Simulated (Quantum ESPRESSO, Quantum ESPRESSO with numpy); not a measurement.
**ZnO (zincite): polar coupling, polarons and model mobilities**

Estimate the carrier mobilities of ZnO (zincite) from masses, dielectric constants, phonons and deformation potentials. The cell was relaxed beforehand at this level; its volume lies 0.9 % under that of the starting entry.

Calculated with Quantum ESPRESSO 7.5; DFT PBEsol, scalar-relativistic, plane waves, GBRV ultrasoft pseudopotentials.

The experiments to compare with:

“Effect of Strain and Surface Proximity on the Acceptor Grouping in ZnO” (2023, pmc:10652265) quotes from earlier work for ZnO, wurtzite (bulk crystal): band gap (experimental band gap quoted from earlier work) about 3.38 eV [literature gap quoted in the computational methods as the target for the +U parameters …].

Report form: the programs' logs are mostly left out.

## (1) Set-up

The structure is hexagonal, space group P6_3mc (No. 186). The conventional cell has a = 3.231 Å, b = 3.231 Å, c = 5.216 Å, α = 90.00°, β = 90.00°, γ = 120.00°. Nearest to Zn lie 4 O at 1.97 to 1.98 Å. Nearest to O lie 4 Zn at 1.97 to 1.98 Å. Farther neighbours and most contacts between anions are not listed.

## (2) Ground state

The self-consistent density of the unstrained cell, on which its band runs build.

File scf.in:

```
 &control
    calculation='scf',
    prefix='x',
    outdir='./tmp',
    pseudo_dir='./pseudo',
    tprnfor=.true.,
    tstress=.true.,
 /
 &system
    ibrav=0,
    nat=4,
    ntyp=2,
    ecutwfc=45.0,
    ecutrho=270.0,
    occupations='fixed',
    nbnd=28,
 /
 &electrons
    conv_thr=1.0d-12,
    mixing_beta=0.7,
    electron_maxstep=100,
 /
ATOMIC_SPECIES
 Zn     65.3800  Zn.upf
 O      15.9990  O.upf
CELL_PARAMETERS angstrom
     3.230825078    0.000000000    0.000000000
    -1.615412539    2.797976593    0.000000000
     0.000000000    0.000000000    5.215962323
ATOMIC_POSITIONS crystal
 Zn     0.333333333   0.666666667   0.500050309
 Zn     0.666666667   0.333333333   0.000050309
 O      0.666666667   0.333333333   0.378959691
 O      0.333333333   0.666666667   0.878959691
K_POINTS automatic
 9 9 6 0 0 0
```

On the command line:

```bash
$ OMP_NUM_THREADS=1 mpirun -n 4 pw.x -nk 4 -in scf.in > scf.out
```

Elapsed: 13 s, on 4 MPI ranks of Arm Neoverse V2, shared host; peak memory 0.08 GiB.

Numbers from this step:

| Property | Result |
| --- | --- |
| free energy | -13429.8156 eV |
| energy per atom | -3357.4539 eV |
| volume per atom | 11.79 Å³ |
| pressure | 0.03033 GPa |
| gap on the ground-state mesh | 0.7216 eV |

At this level the gap is 0.72 eV on the k-mesh of the self-consistent run, which can miss the band edges.

## (3) Effective masses

The curvature is taken from levels at small steps around each extremum, in 13 directions and at two step lengths.

File bands.in:

```
 &control
  verbosity = 'high'
    calculation='bands',
    prefix='x',
    outdir='./tmp',
    pseudo_dir='./pseudo',
 /
 &system
  nbnd = 36
    ibrav=0,
    nat=4,
    ntyp=2,
    ecutwfc=45.0,
    ecutrho=270.0,
    occupations='fixed',
 /
 &electrons
  diago_full_acc = .true.
  diago_thr_init = 1.0d-9
    conv_thr=1.0d-12,
    mixing_beta=0.7,
    electron_maxstep=100,
 /
ATOMIC_SPECIES
 Zn     65.3800  Zn.upf
 O      15.9990  O.upf
CELL_PARAMETERS angstrom
     3.230825078    0.000000000    0.000000000
    -1.615412539    2.797976593    0.000000000
     0.000000000    0.000000000    5.215962323
ATOMIC_POSITIONS crystal
 Zn     0.333333333   0.666666667   0.500050309
 Zn     0.666666667   0.333333333   0.000050309
 O      0.666666667   0.333333333   0.378959691
 O      0.333333333   0.666666667   0.878959691
K_POINTS crystal
 106
   0.000000000  0.000000000  0.000000000 1
   0.004113614 -0.002056807  0.000000000 1
   0.000000000  0.003562494  0.000000000 1
   0.000000000  0.000000000  0.006641169 1
   0.002908765  0.001064682  0.000000000 1
   0.002908765 -0.003973446  0.000000000 1
   0.002908765 -0.001454382  0.004696016 1
   0.002908765 -0.001454382 -0.004696016 1
      [... 98 more points cut here ...]
```

On the command line:

```bash
$ OMP_NUM_THREADS=1 mpirun -n 4 pw.x -nk 4 -in bands.in > bands.out
```

Wall time 13 s (4 MPI ranks); peak memory 0.08 GiB; 50 s of CPU time.

Numbers from this step:

```
gap                             : 0.7216 eV
least direct gap at the extrema : 0.7216 eV
```

Principal masses from central differences at 0.008 and 0.03 1/Å; none where several bands meet, where no mass tensor could be fitted or where the gap at the point is too small for a parabola; 0.04 and 0.08 1/Å away from Γ, extrapolated to zero step, since the plane-wave count jumps with k. Band extrema:

```csv
band,point,k1,k2,k3,valleys in the zone,degeneracy,E - E_VBM (eV),direct gap there (eV),m1 (m_e),m2 (m_e),m3 (m_e),DOS mass of one valley (m_e),conductivity mass (m_e),non-parabolicity (1/eV)
conduction,Γ,0,0,0,1,1,0.7216,0.7216,0.134,0.134,0.137,0.135,0.135,-
valence,Γ,0,0,0,1,2,0,0.7216,-,-,-,-,-,-
```

The refined gap is 0.722 eV, within a few meV of the value on the ground-state mesh.

## (4) Linear response at Γ

Polar scattering is set by the two dielectric constants and the longitudinal optical modes, which linear response at the zone centre gives.

File ph.in:

```
phonons
 &inputph
    prefix='x',
    outdir='./tmp',
    fildyn='g.dyn',
    tr2_ph=1.0d-16,
    epsil=.true.,
 /
0.000000000 0.000000000 0.000000000
```

scf.in is that of step 2.

On the command line:

```bash
$ OMP_NUM_THREADS=1 mpirun -n 4 ph.x -nk 4 -in ph.in > ph.out
```

Run time: 11 min. Hardware: 4 MPI ranks; peak memory 0.18 GiB; 44 min of CPU time.

ε∞:

```
5.82 0.00 0.00
0.00 5.82 0.00
0.00 0.00 5.61
```

Born charge (rows field, columns displacement), before the sum rule (e), principal values of the symmetric part by kind of site:

```csv
atom,atoms with these values,low,middle,high,mean
Zn1,2,2.12,2.12,2.17,2.14
O3,2,-2.18,-2.14,-2.14,-2.15
```

In full for Zn1:

```
2.12 0.00 0.00
0.00 2.12 0.00
0.00 0.00 2.17
```

Normalised displacements of the dynamical-matrix file; no sum rule. The modes at Γ (shares of kinetic energy by element, %):

```
mode  frequency (cm⁻¹)  symmetry  Zn %  O %
   1               7.3   E_1 I+R    80   20
   2               7.3   E_1 I+R    80   20
   3               8.8   A_1 I+R    80   20
   4              87.7     E_2 R    85   15
   5              87.7     E_2 R    85   15
   6             252.7       B_1    98    2
   7             373.7   A_1 I+R    20   80
   8             393.2   E_1 I+R    20   80
   9             393.2   E_1 I+R    20   80
  10             425.4     E_2 R    15   85
  11             425.4     E_2 R    15   85
  12             535.0       B_1     2   98
```

Displacements in mode 4 (87.7 cm⁻¹), the largest set to 1:
```
Zn1  0.00 -1.00  0.00
Zn2  0.00  1.00  0.00
O3   0.00 -0.83  0.00
O4   0.00  0.83  0.00
```

Displacements in mode 10 (425.4 cm⁻¹), the largest set to 1:
```
Zn1  0.00  0.20  0.00
Zn2  0.00 -0.20  0.00
O3   0.00 -1.00  0.00
O4   0.00  1.00  0.00
```

The three lowest modes stand at up to 9 cm⁻¹ in size, where pure translations would give zero.

## (5) dynmat.x

The dynamical matrix is diagonalised with the sum rule, and the modes' dipoles give the ionic part of the static constant.

File dynmat.in:

```
 &input
    fildyn='g.dyn',
    asr='simple',
    fileig='dynmat.eig',
    lperm=.true.,
 /
```

On the command line:

```bash
$ dynmat.x -in dynmat.in > dynmat.out
```

It took 0.47 s on 1 thread; peak memory 0.18 GiB.

Unit eigenvectors of the mass-weighted matrix after the sum rule; no LO-TO term. Modes at Γ, with each element's share of the kinetic energy:

```
mode  frequency (cm⁻¹)  symmetry  Zn %  O %
   1               0.0   E_1 I+R    80   20
   2               0.0   E_1 I+R    80   20
   3               0.0   A_1 I+R    80   20
   4              87.4     E_2 R    85   15
   5              87.4     E_2 R    85   15
   6             252.6       B_1    98    2
   7             373.5   A_1 I+R    20   80
   8             393.0   E_1 I+R    20   80
   9             393.0   E_1 I+R    20   80
  10             425.3     E_2 R    15   85
  11             425.3     E_2 R    15   85
  12             534.8       B_1     2   98
```

Each mode apart, no LO-TO term. Infrared lines, with heights relative to the strongest:

```csv
position (cm⁻¹),lines merged,label,"IR intensity, relative"
87,2,E_2 R,0.0
253,1,B_1,0.0
373,1,A_1 I+R,52
393,2,E_1 I+R,100
425,2,E_2 R,0.0
535,1,B_1,0.0
```

ε₀ (ions relaxed, fixed cell):

```
10.59  0.00  0.00
 0.00 10.59  0.00
 0.00  0.00 11.12
```

The highest mode in this list at Γ, 534.8 cm⁻¹, is mostly motion of O (98 % of the kinetic energy). The strongest infrared line lies at 393 cm⁻¹ (E_1 I+R), followed by 373 (A_1 I+R).

## (6) Zone-centre modes with the field of longitudinal waves

File dynmat.in:

```
 &input
    fildyn='g.dyn',
    asr='simple',
    fileig='dynmat.eig',
    q(1)=1.0,
    q(2)=0.0,
    q(3)=0.0,
 /
```

On the command line:

```bash
$ dynmat.x -in dynmat.in > dynmat.out
```

Elapsed: 0.47 s, on 1 thread; peak memory 0.18 GiB.

## (7) Zone-centre modes with the field of longitudinal waves

File dynmat.in:

```
 &input
    fildyn='g.dyn',
    asr='simple',
    fileig='dynmat.eig',
    q(1)=0.0,
    q(2)=0.0,
    q(3)=1.0,
 /
```

On the command line:

```bash
$ dynmat.x -in dynmat.in > dynmat.out
```

Run time: 0.47 s. Hardware: 1 thread; peak memory 0.18 GiB.

## (8) Models fed with these numbers

The masses and dielectric data now enter closed formulas: Feynman's polaron for polar coupling.

This step: DFT PBEsol, scalar-relativistic, plane waves, GBRV ultrasoft pseudopotentials (Quantum ESPRESSO with numpy post-processing).

This step gave:

```
electron hydrogenic level          : 15.9 meV, effective-mass donor or acceptor, conductivity mass and static constant
electron bohr radius               : 42.1 Å
Fröhlich estimate of the gap shift : -133.1 meV, zero-point, weak-coupling estimate
```

Isotropic Froehlich model, one effective LO mode; binding, v, w, mass and radius near 0 K, while the mobility takes v and w at 300 K. Polarons, by row:

| carrier | Froehlich alpha | alpha hw (meV) | Feynman binding energy (meV) | v | w | model mass v²/w² (band masses) | radius (Å) | Hellwarth mobility at 300 K (cm²/Vs) |
| --- | --- | --- | --- | --- | --- | --- | --- | --- |
| electron | 0.43 | 28.1 | 28.4 | 2.99 | 2.89 | 1.07 | 81.1 | 766 |
| hole | 1.6 | 105 | 108 | 3.14 | 2.73 | 1.32 | 11 | 10.8 |

Polar modes alone. Table of electron mobility, Hellwarth polaron by temperature:

```
temperature (K)  electron mobility, Hellwarth polaron (cm²/Vs)
            100                                          50400
            150                                           5740
            200                                           2050
            300                                            766
            400                                            476
            500                                            357
            700                                            254
```

Polar modes alone. The hole mobility, Hellwarth polaron by temperature:

```
temperature (K)  hole mobility, Hellwarth polaron (cm²/Vs)
            100                                        718
            150                                       81.3
            200                                       28.9
            300                                       10.8
            400                                       6.77
            500                                       5.14
            700                                       3.74
```

Formulas: α = (e²/4πε₀ħ)(1/ε∞ − 1/ε₀)√(m/2ħω) with the density-of-states mass of one valley; Feynman's variational v and w at temperature (Ōsaka), with Hellwarth's mobility on the conductivity mass; acoustic rate ∝ D² kT g(E)/C; Brooks–Herring impurities; elastic rates added at each energy, and the polar term solved with its in-scattering on Rode's ladder of energies E ± ħω; hydrogenic level 13.6 eV · m/ε₀² on the conductivity mass.

The models took:

| Property | Result |
| --- | --- |
| masses from | DFT PBEsol, scalar-relativistic, plane waves, GBRV ultrasoft pseudopotentials  |
| coupling from | DFT PBEsol, scalar-relativistic, plane waves, GBRV ultrasoft pseudopotentials  |
| ε∞ | 5.749  |
| ε static | 10.77  |
| LO energy | 65.46 meV, effective (Hellwarth-Biaggio B) |
| electron DOS mass | 0.135 m_e, one valley and band |
| electron conductivity mass | 0.135 m_e |
| electron valleys or bands | 1  |
| hole DOS mass | 1.88 m_e, one valley and band |
| hole conductivity mass | 1.98 m_e |
| hole valleys or bands | 2  |

## (9) Outcome

```json
{"electron polaron": "α = 0.43, binding 28.4 meV, Hellwarth mobility (polar modes) 766 cm²/Vs at 300 K", "hole polaron": "α = 1.6, binding 108 meV, Hellwarth mobility (polar modes) 10.8 cm²/Vs at 300 K", "electron hydrogenic level": "15.9 meV, effective-mass donor or acceptor, conductivity mass and static constant", "electron bohr radius": "42.1 Å", "Fröhlich estimate of the gap shift": "-133.1 meV, zero-point, weak-coupling estimate"}
```

**Reading.** The electron couples weakly to the polar modes (α under 1), and a band picture holds. The hole couples with intermediate strength, and forms a large polaron of raised mass. No relaxation-time mobility is given for the electron: no elastic constants were obtained for the acoustic part. No relaxation-time mobility is given for the hole: no elastic constants were obtained for the acoustic part. The continuum model cannot tell whether a carrier traps itself on a few atoms, as holes do in many halides and oxides. These are closed-form models on parabolic, isotropic bands, good for trends. They leave out intervalley, optical deformation and piezoelectric scattering, so where polar coupling is weak the mobilities can be several times too high, for holes up to ten times. Semilocal functionals usually give gaps that are too small, and light masses that are too light along with them.

Calculation against experiment:

| quantity | measured | PBEsol GBRV ultrasoft, Quantum ESPRESSO |
| --- | --- | --- |
| band gap (least gap) (eV) | 3.38 | 0.72 (-2.66 eV) |

Measured values from pmc:10652265 (2023).

Verdict: The band gap is off by -2.66 eV: a clear miss. Local and semilocal functionals usually give gaps below the measured ones. Zero-point and thermal motion shift the measured gap.

[Launcher and loader lines and one remark on files are left out of these logs.]

[Logs are printed without paths, hosts, clocks, repeated set-up lines and the standing remarks that a program may print on its own settings, such as how far it seeks lower states.]

[Hosts, paths, dates, database ids (printed as entryN), source tags and the programs' standing remarks are cut or masked in the printed files.]
